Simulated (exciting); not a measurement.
**BaO: the Ba L₃ edge from the Bethe–Salpeter equation**

How far do the exchange and direct terms reshape the Ba L₃ edge of BaO?

Method: X-ray absorption, core-level Bethe-Salpeter equation, exchange and statically screened direct term, Tamm-Dancoff, all-electron LAPW+lo LDA, in exciting sodium.

The database entry behind the starting cell differs from later determinations by our own check (about 0.7 % short), so it need not match the best structure at ambient conditions.

## Step 1: Set-up

The structure is cubic, space group Fm-3m (No. 225). The conventional cell has a = 5.500 Å, b = 5.500 Å, c = 5.500 Å, α = 90.00°, β = 90.00°, γ = 90.00°. Nearest to Ba lie 6 O at 2.75 Å. Nearest to O lie 6 Ba at 2.75 Å. Farther neighbours and most contacts between anions are not listed.

As a file:

```
Ba O
1.0
     0.00000    2.75000    2.75000
     2.75000    0.00000    2.75000
     2.75000    2.75000    0.00000
Ba O
1 1
Direct
  0.00000 0.00000 0.00000
  0.50000 0.50000 0.50000
```

Differences between curves are given as r.m.s. difference over r.m.s. height.

## Step 2: The self-consistent potential

The species files are the program's own, with muffin-tin radii set in the input.

The input, input.xml:

```
<input>
  <title>BaO</title>
  <structure speciespath="." autormt="false" epslat="1.0e-5">
    <crystal>
      <basevect>0.0000000000 5.1967468418 5.1967468418</basevect>
      <basevect>5.1967468418 0.0000000000 5.1967468418</basevect>
      <basevect>5.1967468418 5.1967468418 0.0000000000</basevect>
    </crystal>
    <species speciesfile="Ba.xml" rmt="2.464">
      <atom coord="0.0000000000 0.0000000000 0.0000000000"/>
    </species>
    <species speciesfile="O.xml" rmt="2.300">
      <atom coord="0.5000000000 0.5000000000 0.5000000000"/>
    </species>
  </structure>
  <groundstate do="fromscratch" xctype="LDA_PW" ngridk="4 4 4" rgkmax="7" gmaxvr="14" nempty="8" swidth="0.001" maxscl="100" epsengy="1e-5"/>
</input>
```

On the command line:

```bash
$ OMP_NUM_THREADS=1 mpirun -n 2 exciting
```

Numbers of over 12 decimals in the logs are rounded to 6 here.

Log:

```text
EXCITING SODIUM started
********************************************************************************
* Ground-state run starting from atomic densities                              *
********************************************************************************
+ Starting initialization                                                      +
[... lattice and species ...]
 Spin treatment                             :    spin-unpolarised
 Number of Bravais lattice symmetries       :      48
[...]
+ Self-consistent loop stopped                                                 +
 STATE.OUT is written
********************************************************************************
* Groundstate module stopped                                                   *
********************************************************************************
 Total time spent (seconds)                 :        19.28
- CAUTION! Warnings have been written in file WARNING.OUT !                    -
| EXCITING SODIUM stopped                                                      =
[key lines of the parts left out:]
Total energy                               :     -8208.06749068
Fermi energy                               :         0.23856123
```

The job ended after 21 s (2 MPI ranks of Arm Neoverse V1, shared host).

The warnings file holds hints only, no warning.

The mesh shows a gap of 1.83 eV. Core levels (Dirac, from the valence top):

| atom | level | energy (eV) |
| --- | --- | --- |
| Ba | 2p3/2 | -5149.2 |
| Ba | 3s1/2 | -1231.7 |
| Ba | 3p1/2 | -1089.4 |
| Ba | 3p3/2 | -1015.7 |
| Ba | 3d3/2 | -765.1 |
| Ba | 3d5/2 | -749.4 |
| Ba | 4s1/2 | -234.5 |
| Ba | 4p1/2 | -182.8 |
| Ba | 4p3/2 | -167.3 |
| O | 1s1/2 | -499.7 |

## Step 3: A richer basis for the empty states

Each species file gets more local orbitals, built from u and its energy derivative at 0.15 Ha and u at 0.9 Ha.

input.xml is that of step 2.

The input, SPECIES.xml, added lines:

```
<lo l="L">  <!-- L = 0, 1, 2, and 3 from Cs on -->
  <wf matchingOrder="0" trialEnergy="0.1500" searchE="false"/>
  <wf matchingOrder="1" trialEnergy="0.1500" searchE="false"/>
  <wf matchingOrder="0" trialEnergy="0.9000" searchE="false"/>
</lo>
```

On the command line:

```bash
$ OMP_NUM_THREADS=1 mpirun -n 2 exciting
```

Log:

```text
EXCITING SODIUM started
********************************************************************************
* Ground-state run starting from atomic densities                              *
********************************************************************************
+ Starting initialization                                                      +
[... lattice and species ...]
 Spin treatment                             :    spin-unpolarised
 Number of Bravais lattice symmetries       :      48
[...]
+ Self-consistent loop stopped                                                 +
 STATE.OUT is written
********************************************************************************
* Groundstate module stopped                                                   *
********************************************************************************
 Total time spent (seconds)                 :        15.39
- CAUTION! Warnings have been written in file WARNING.OUT !                    -
| EXCITING SODIUM stopped                                                      =
[key lines of the parts left out:]
Total energy                               :     -8208.06913094
Fermi energy                               :         0.23936941
```

Run time: 16 s. Hardware: 2 MPI ranks.

Against the first ground state the total energy moves by -22 meV an atom and the gap by -0.01 eV.

## Step 4: Screening, kernels and BSE for Ba atom 1

The absorber has 6 O at 2.75 Å (octahedral, site symmetry m-3m).

input.xml: that of step 3 with these lines changed.

```diff
@@ -15,3 +15,19 @@
   </structure>
-  <groundstate do="fromscratch" xctype="LDA_PW" ngridk="4 4 4" rgkmax="7" gmaxvr="14" nempty="8" swidth="0.001" maxscl="100" epsengy="1e-5"/>
+  <groundstate do="skip" xctype="LDA_PW" ngridk="4 4 4" rgkmax="7" gmaxvr="14" nempty="8" swidth="0.001" maxscl="100" epsengy="1e-5"/>
+  <xs xstype="BSE" ngridk="4 4 4" ngridq="4 4 4" vkloff="0.097 0.273 0.493" rgkmax="7" nempty="33" gqmax="3" lmaxapwwf="5" lmaxemat="3" broad="0.06100" tevout="true">
+    <energywindow intv="188.853 190.470" points="439"/>
+    <screening screentype="full" nempty="50"/>
+    <BSE xas="true" xasspecies="1" xasatom="1" xasedge="L3" bsetype="singlet" nstlxas="1 29"/>
+    <qpointset>
+      <qpoint>0 0 0</qpoint>
+    </qpointset>
+    <plan>
+      <doonly task="xsgeneigvec"/>
+      <doonly task="writepmatxs"/>
+      <doonly task="scrgeneigvec"/>
+      <doonly task="scrwritepmat"/>
+      <doonly task="screen"/>
+      <doonly task="scrcoulint"/>
+    </plan>
+  </xs>
 </input>
```

The input, input.xml for the exchange start (cutoff and plan only):

```
  gqmax="2"
  <plan>
    <doonly task="exccoulint"/>
  </plan>
```

The input, input.xml for the last start (plan only):

```
  <plan>
    <doonly task="bse"/>
  </plan>
```

On the command line:

```bash
$ OMP_NUM_THREADS=1 mpirun -n 2 exciting
$ OMP_NUM_THREADS=1 mpirun -n 2 exciting
$ OMP_NUM_THREADS=2 exciting
```

Log:

```text
| EXCITING SODIUM started for task xsgeneigvec ( 301)                          =
One-shot GS runs for BSE calculations
One-shot GS runs for k+qmt/2 grids
Info(xsgeneigvec): Generating eigenvectors for Q-point      1
Info(xsgeneigvec): Generation of eigenvectors finished
| EXCITING SODIUM started for task writepmatxs ( 320)                          =
Info(writepmatxs): Momentum matrix elements finished
| EXCITING SODIUM started for task scrgeneigvec ( 401)                         =
One-shot GS runs for BSE calculations
One-shot GS runs for k+qmt/2 grids
[...]
Info(setup_bse_block): Setting up RR part of hamiltonian
Info(setup_bse_block): Singlet spin state
Info(bse): Diagonalizing RR Hamiltonian (TDA)
Info(bse): Invoking Lapack routine ZHEEVR
      7424 eigen solutions found in the interval:
         i1=       1 i2=    7424
Info(bse): Writing excition energies and oscillator strengths to text file.
Info(makespectrum_dist): Making spectrum using formula for coupling with time reversed AR basis.
Info(makespectrum_dist): Using formalism for vanishing momentum transfer.
Info(writederived): Writing quantities derived from the macroscopic dielectric function.
Info(bselauncher): Spectrum finished for iqmt=  1
Info(bselauncher): All done for BSE type singlet
```

Elapsed: 24 min, on 2 MPI ranks.

Wall time by task: xsgeneigvec 5.1 s, writepmatxs 19 s, scrgeneigvec 2.9 s, scrwritepmat 2.7 s, screen 72 s, scrcoulint 6.4 min, exccoulint 9.8 min, bse 5.7 min.

The Ba L₃ spectrum of Ba atom 1 (energy from the Kohn–Sham onset, core level to the lowest empty state found on the meshes used, 5150.96 eV; the ground-state mesh sets it, and the shifted mesh has its lowest transition 0.20 eV above it; Im ε scaled to the maximum of the singlet run; cut below the end of the band set):

| E (eV) | Im ε |
| --- | --- |
| -12.0 | 0.03 |
| -11.5 | 0.03 |
| -11.0 | 0.03 |
| -10.5 | 0.03 |
| -10.0 | 0.04 |
| -9.5 | 0.04 |
| -9.0 | 0.04 |
| -8.5 | 0.05 |
| -8.0 | 0.05 |
| -7.5 | 0.06 |
| -7.0 | 0.06 |
| -6.5 | 0.07 |
| -6.0 | 0.08 |
| -5.5 | 0.09 |
| -5.0 | 0.11 |
| -4.5 | 0.12 |
| -4.0 | 0.15 |
| -3.5 | 0.18 |
| -3.0 | 0.22 |
| -2.5 | 0.28 |
| -2.0 | 0.36 |
| -1.5 | 0.46 |
| -1.0 | 0.57 |
| -0.5 | 0.67 |
| 0.0 | 0.73 |
| 0.5 | 0.77 |
| 1.0 | 0.82 |
| 1.5 | 0.89 |
| 2.0 | 0.96 |
| 2.5 | 1.00 |
| 3.0 | 0.96 |
| 3.5 | 0.87 |
| 4.0 | 0.76 |
| 4.5 | 0.68 |
| 5.0 | 0.61 |
| 5.5 | 0.56 |
| 6.0 | 0.52 |
| 6.5 | 0.49 |
| 7.0 | 0.47 |
| 7.5 | 0.44 |
| 8.0 | 0.40 |
| 8.5 | 0.36 |
| 9.0 | 0.32 |
| 9.5 | 0.30 |
| 10.0 | 0.28 |
| 10.5 | 0.27 |
| 11.0 | 0.27 |
| 11.5 | 0.26 |
| 12.0 | 0.27 |
| 12.5 | 0.27 |
| 13.0 | 0.28 |
| 13.5 | 0.29 |
| 14.0 | 0.29 |
| 14.5 | 0.29 |
| 15.0 | 0.29 |
| 15.5 | 0.29 |
| 16.0 | 0.30 |
| 16.5 | 0.31 |
| 17.0 | 0.33 |
| 17.5 | 0.33 |
| 18.0 | 0.33 |
| 18.5 | 0.32 |
| 19.0 | 0.31 |
| 19.5 | 0.30 |
| 20.0 | 0.30 |
| 20.5 | 0.30 |
| 21.0 | 0.30 |
| 21.5 | 0.31 |
| 22.0 | 0.31 |
| 22.5 | 0.32 |
| 23.0 | 0.32 |
| 23.5 | 0.32 |
| 24.0 | 0.31 |
| 24.5 | 0.29 |
| 25.0 | 0.27 |
| 25.5 | 0.26 |
| 26.0 | 0.24 |
| 26.5 | 0.23 |
| 27.0 | 0.23 |

Maxima (height): 2.5 eV (1.00), 17.5 eV (0.33) and 22.9 eV (0.32).

The Hamiltonian has 7424 rows. The lowest groups of eigenvalues and the brightest ones, on the scale above (the program counts from the shifted mesh's onset, 0.20 eV higher). Core spinors bring spin-forbidden partners, so dark means forbidden by spin or by symmetry, and the shifted mesh splits states that symmetry would keep together:

| energy (eV) | states within 10 meV | relative strength |
| --- | --- | --- |
| -4.990 | 4 | dark |
| -4.878 | 6 | dark |
| -4.867 | 6 | dark |
| -4.857 | 6 | dark |
| -4.841 | 2 | dark |
| -4.831 | 4 | dark |
| -0.683 | 4 | 0.41 |
| -0.592 | 8 | 1.00 |
| 0.225 | 4 | 0.14 |
| 0.437 | 4 | 0.15 |
| 2.463 | 4 | 0.82 |
| 2.542 | 4 | 0.48 |
| 2.643 | 4 | 0.23 |

## Step 5: Independent particles

input.xml: that of step 4 with these lines changed.

```diff
@@ -19,3 +19,3 @@
     <screening screentype="full" nempty="50"/>
-    <BSE xas="true" xasspecies="1" xasatom="1" xasedge="L3" bsetype="singlet" nstlxas="1 29"/>
+    <BSE xas="true" xasspecies="1" xasatom="1" xasedge="L3" bsetype="IP" nstlxas="1 29"/>
     <qpointset>
@@ -24,8 +24,3 @@
     <plan>
-      <doonly task="xsgeneigvec"/>
-      <doonly task="writepmatxs"/>
-      <doonly task="scrgeneigvec"/>
-      <doonly task="scrwritepmat"/>
-      <doonly task="screen"/>
-      <doonly task="scrcoulint"/>
+      <doonly task="bse"/>
     </plan>
```

On the command line:

```bash
$ OMP_NUM_THREADS=2 exciting
```

Log:

```text
| EXCITING SODIUM started for task bse ( 445)                                  =
Info(bselauncher): Init time:    1.163477
Info(bselauncher): Setting up and diagonalizing BSE Hamiltonian.
Info(bselauncher): Using momentum transfer vectors from list :   1 to  1
Info(bselauncher): Distributing qmt-points over   1 processes.
Info(bselauncher): BSE type: IP
Info(bselauncher): Momentum transfer list index: iqmt=  1
Info(bselauncher): Momentum transfer: vqmtl=   0.000   0.000   0.000
Info(bse): Inspecting occupations...
Info(setranges_modxs): Number of non-reduced k-points:       64
[...]
highest unoccupied state:  42
  Opening gap with a scissor of:      0.000/H      0.000/eV
Info(select_transitions): Number of participating transitions:    7424
Info(bse): Selecting transitions...
Info(bse):bsegap (eV):  5151.167995
Info(bse): IP requested, nothing much to do
Info(bse): Writing excition energies and oscillator strengths to text file.
Info(makespectrum_dist): Making spectrum using formula for coupling with time reversed AR basis.
Info(makespectrum_dist): Using formalism for vanishing momentum transfer.
Info(writederived): Writing quantities derived from the macroscopic dielectric function.
Info(bselauncher): Spectrum finished for iqmt=  1
Info(bselauncher): All done for BSE type IP
```

The job ended after 3 s (2 threads).

Maxima (height): 7.2 eV (0.75), 14.7 eV (0.34), 19.1 eV (0.40) and 24.9 eV (0.42). The spectrum differs from the singlet run by 58 % r.m.s. Moving the earlier curve by +4.6 eV leaves 19 %. The highest maximum lies at 7.2 eV (0.75), against 2.5 eV (1.00).

## Step 6: Exchange alone

input.xml: that of step 5 with these lines changed.

```diff
@@ -19,3 +19,3 @@
     <screening screentype="full" nempty="50"/>
-    <BSE xas="true" xasspecies="1" xasatom="1" xasedge="L3" bsetype="IP" nstlxas="1 29"/>
+    <BSE xas="true" xasspecies="1" xasatom="1" xasedge="L3" bsetype="RPA" nstlxas="1 29"/>
     <qpointset>
```

On the command line:

```bash
$ OMP_NUM_THREADS=2 exciting
```

Log:

```text
| EXCITING SODIUM started for task bse ( 445)                                  =
Info(bselauncher): Init time:    1.164219
Info(bselauncher): Setting up and diagonalizing BSE Hamiltonian.
Info(bselauncher): Using momentum transfer vectors from list :   1 to  1
Info(bselauncher): Distributing qmt-points over   1 processes.
Info(bselauncher): BSE type: RPA
Info(bselauncher): Momentum transfer list index: iqmt=  1
Info(bselauncher): Momentum transfer: vqmtl=   0.000   0.000   0.000
Info(bse): Inspecting occupations...
Info(setranges_modxs): Number of non-reduced k-points:       64
[...]
Info(setup_bse_block): Setting up RR part of hamiltonian
Info(setup_bse_block): Using RPA approximation
Info(bse): Diagonalizing RR Hamiltonian (TDA)
Info(bse): Invoking Lapack routine ZHEEVR
      7424 eigen solutions found in the interval:
         i1=       1 i2=    7424
Info(bse): Writing excition energies and oscillator strengths to text file.
Info(makespectrum_dist): Making spectrum using formula for coupling with time reversed AR basis.
Info(makespectrum_dist): Using formalism for vanishing momentum transfer.
Info(writederived): Writing quantities derived from the macroscopic dielectric function.
Info(bselauncher): Spectrum finished for iqmt=  1
Info(bselauncher): All done for BSE type RPA
```

Wall time 5.8 min (2 threads).

Maxima (height): 7.2 eV (0.75), 14.7 eV (0.34), 19.1 eV (0.40) and 24.9 eV (0.42). The spectrum is that of the independent-particle run within 1 %.

## Step 7: Direct term alone

input.xml: that of step 6 with these lines changed.

```diff
@@ -19,3 +19,3 @@
     <screening screentype="full" nempty="50"/>
-    <BSE xas="true" xasspecies="1" xasatom="1" xasedge="L3" bsetype="RPA" nstlxas="1 29"/>
+    <BSE xas="true" xasspecies="1" xasatom="1" xasedge="L3" bsetype="triplet" nstlxas="1 29"/>
     <qpointset>
```

On the command line:

```bash
$ OMP_NUM_THREADS=2 exciting
```

Log:

```text
| EXCITING SODIUM started for task bse ( 445)                                  =
Info(bselauncher): Init time:    1.165361
Info(bselauncher): Setting up and diagonalizing BSE Hamiltonian.
Info(bselauncher): Using momentum transfer vectors from list :   1 to  1
Info(bselauncher): Distributing qmt-points over   1 processes.
Info(bselauncher): BSE type: triplet
Info(bselauncher): Momentum transfer list index: iqmt=  1
Info(bselauncher): Momentum transfer: vqmtl=   0.000   0.000   0.000
Info(bse): Inspecting occupations...
[...]
Info(setup_bse_block): Setting up RR part of hamiltonian
Info(setup_bse_block): Triplet spin state
Info(bse): Diagonalizing RR Hamiltonian (TDA)
Info(bse): Invoking Lapack routine ZHEEVR
      7424 eigen solutions found in the interval:
         i1=       1 i2=    7424
Info(bse): Writing excition energies and oscillator strengths to text file.
Info(makespectrum_dist): Making spectrum using formula for coupling with time reversed AR basis.
Info(makespectrum_dist): Using formalism for vanishing momentum transfer.
Info(writederived): Writing quantities derived from the macroscopic dielectric function.
Info(bselauncher): Spectrum finished for iqmt=  1
Info(bselauncher): All done for BSE type triplet
```

The job ended after 5.8 min (2 threads).

Maxima (height): 2.5 eV (1.00), 17.5 eV (0.33) and 22.9 eV (0.32). The spectrum is that of the singlet run within 1 %.

## Step 8: Broadening

Changed against the first singlet run: half width (eV) from 1.66 to 4.98.

input.xml: that of step 7 with these lines changed.

```diff
@@ -16,6 +16,6 @@
   <groundstate do="skip" xctype="LDA_PW" ngridk="4 4 4" rgkmax="7" gmaxvr="14" nempty="8" swidth="0.001" maxscl="100" epsengy="1e-5"/>
-  <xs xstype="BSE" ngridk="4 4 4" ngridq="4 4 4" vkloff="0.097 0.273 0.493" rgkmax="7" nempty="33" gqmax="3" lmaxapwwf="5" lmaxemat="3" broad="0.06100" tevout="true">
+  <xs xstype="BSE" ngridk="4 4 4" ngridq="4 4 4" vkloff="0.097 0.273 0.493" rgkmax="7" nempty="33" gqmax="3" lmaxapwwf="5" lmaxemat="3" broad="0.18301" tevout="true">
     <energywindow intv="188.853 190.470" points="439"/>
     <screening screentype="full" nempty="50"/>
-    <BSE xas="true" xasspecies="1" xasatom="1" xasedge="L3" bsetype="triplet" nstlxas="1 29"/>
+    <BSE xas="true" xasspecies="1" xasatom="1" xasedge="L3" bsetype="singlet" nstlxas="1 29"/>
     <qpointset>
```

On the command line:

```bash
$ OMP_NUM_THREADS=2 exciting
```

Log:

```text
| EXCITING SODIUM started for task bse ( 445)                                  =
Info(bselauncher): Init time:    1.170694
Info(bselauncher): Setting up and diagonalizing BSE Hamiltonian.
Info(bselauncher): Using momentum transfer vectors from list :   1 to  1
Info(bselauncher): Distributing qmt-points over   1 processes.
Info(bselauncher): BSE type: singlet
Info(bselauncher): Momentum transfer list index: iqmt=  1
Info(bselauncher): Momentum transfer: vqmtl=   0.000   0.000   0.000
Info(bse): Inspecting occupations...
[...]
Info(setup_bse_block): Setting up RR part of hamiltonian
Info(setup_bse_block): Singlet spin state
Info(bse): Diagonalizing RR Hamiltonian (TDA)
Info(bse): Invoking Lapack routine ZHEEVR
      7424 eigen solutions found in the interval:
         i1=       1 i2=    7424
Info(bse): Writing excition energies and oscillator strengths to text file.
Info(makespectrum_dist): Making spectrum using formula for coupling with time reversed AR basis.
Info(makespectrum_dist): Using formalism for vanishing momentum transfer.
Info(writederived): Writing quantities derived from the macroscopic dielectric function.
Info(bselauncher): Spectrum finished for iqmt=  1
Info(bselauncher): All done for BSE type singlet
```

The job ended after 5.9 min (2 threads).

The spectrum differs from the singlet run by 33 % r.m.s. The highest maximum lies at 2.6 eV (0.53), against 2.5 eV (1.00). Only the width of each line changes; the area stays. A table step wider than the lines misses their tops.

| E (eV) | first run | this run |
| --- | --- | --- |
| -12.0 | 0.03 | 0.07 |
| -11.0 | 0.03 | 0.08 |
| -10.0 | 0.04 | 0.09 |
| -9.0 | 0.04 | 0.11 |
| -8.0 | 0.05 | 0.13 |
| -7.0 | 0.06 | 0.15 |
| -6.0 | 0.08 | 0.17 |
| -5.0 | 0.11 | 0.21 |
| -4.0 | 0.15 | 0.25 |
| -3.0 | 0.22 | 0.30 |
| -2.0 | 0.36 | 0.35 |
| -1.0 | 0.57 | 0.41 |
| 0.0 | 0.73 | 0.46 |
| 1.0 | 0.82 | 0.50 |
| 2.0 | 0.96 | 0.52 |
| 3.0 | 0.96 | 0.53 |
| 4.0 | 0.76 | 0.51 |
| 5.0 | 0.61 | 0.48 |
| 6.0 | 0.52 | 0.45 |
| 7.0 | 0.47 | 0.42 |
| 8.0 | 0.40 | 0.39 |
| 9.0 | 0.32 | 0.36 |
| 10.0 | 0.28 | 0.34 |
| 11.0 | 0.27 | 0.32 |
| 12.0 | 0.27 | 0.31 |
| 13.0 | 0.28 | 0.30 |
| 14.0 | 0.29 | 0.29 |
| 15.0 | 0.29 | 0.29 |
| 16.0 | 0.30 | 0.29 |
| 17.0 | 0.33 | 0.28 |
| 18.0 | 0.33 | 0.28 |
| 19.0 | 0.31 | 0.28 |
| 20.0 | 0.30 | 0.27 |
| 21.0 | 0.30 | 0.27 |
| 22.0 | 0.31 | 0.26 |
| 23.0 | 0.32 | 0.25 |
| 24.0 | 0.31 | 0.24 |
| 25.0 | 0.27 | 0.23 |
| 26.0 | 0.24 | 0.22 |
| 27.0 | 0.23 | 0.21 |

[end of part 1 of 2]

[Banner, clock and machine lines of the logs are left out without a mark of their own.]

[Logs are printed without paths, hosts, clocks, repeated set-up lines and the standing remarks that a program may print on its own settings, such as how far it seeks lower states.]

[Hosts, paths, dates, database ids (printed as entryN), source tags and the programs' standing remarks are cut or masked in the printed files.]
